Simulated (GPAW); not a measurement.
All by GPAW, PBE, RPA, without spin-orbit coupling, without spin polarisation; meshes and broadenings differ.

Problem. Order these by electronic dielectric constant ε∞ (mean of the axes), highest first.
A. LiH (Fm-3m), 8.4 Å³ an atom
B. LiF (Fm-3m), 8.2 Å³ an atom
C. NaH (Fm-3m), 14.5 Å³ an atom
D. KBr (Fm-3m), 35.9 Å³ an atom

Solution. A (3.88), C (2.81), D (2.36), B (1.93).

For reference: LiH, ε∞ = 3.88 along the first axis, strongest peak along the first axis at 7.20 eV; LiF, ε∞ = 1.93 along the first axis, strongest peak along the first axis at 11.27 eV; NaH, ε∞ = 2.81 along the first axis, strongest peak along the first axis at 5.56 eV; KBr, ε∞ = 2.36 along the first axis, strongest peak along the first axis at 7.20 eV.

Wall times in the study that this comes from, which may hold more runs than are used here (GPAW, PBE, 2 atoms), on shared hosts:

| run | formula | k-mesh | cutoff | local-field cutoff | hardware | runs | wall time |
| --- | --- | --- | --- | --- | --- | --- | --- |
| SCF | LiH | 9×9×9 | 500 eV | – | 1 thread of Arm Neoverse N1 | 7 | 4.8 to 5.3 s each |
| states at fixed density | LiH | 15×15×15 | 500 eV | – | 1 thread of Arm Neoverse N1 | 6 | 19 to 21 s each |
| dielectric function | LiH | 15×15×15 | 500 eV | 50 eV | 1 thread of Arm Neoverse N1 | 1 | 4.2 s |
| SCF | LiF | 10×10×10 | 500 eV | – | 1 thread of Arm Neoverse V1 | 1 | 4.4 s |
| states at fixed density | LiF | 15×15×15 | 500 eV | – | 1 thread of Arm Neoverse V1 | 1 | 16 s |
| dielectric function | LiF | 15×15×15 | 500 eV | 60 eV | 1 thread of Arm Neoverse V1 | 1 | 3.8 s |
| dielectric function | NaH | 12×12×12 | 500 eV | 50 eV | 1 thread of Arm Neoverse V1 | 1 | 4.9 s |
| SCF | NaH | 8×8×8 | 500 eV | – | 1 thread of Arm Neoverse V1 | 6 | 5.2 to 9.2 s each |
| states at fixed density | NaH | 12×12×12 | 500 eV | – | 1 thread of Arm Neoverse V1 | 6 | 22 to 57 s each |
| SCF | KBr | 6×6×6 | 450 eV | – | 1 thread of Arm Neoverse V2 | 1 | 4.6 s |
| states at fixed density | KBr | 16×16×16 | 450 eV | – | 1 thread of Arm Neoverse V2 | 1 | 3.9 min |
| states at fixed density | KBr | 8×8×8 | 450 eV | – | 1 thread of Arm Neoverse V2 | 1 | 55 s |
| dielectric function | KBr | 8×8×8 | 450 eV | 50 eV | 1 thread of Arm Neoverse V2 | 1 | 7.2 s |

Each time is that of one step. Some steps read the files of earlier runs, which need not all be listed here.
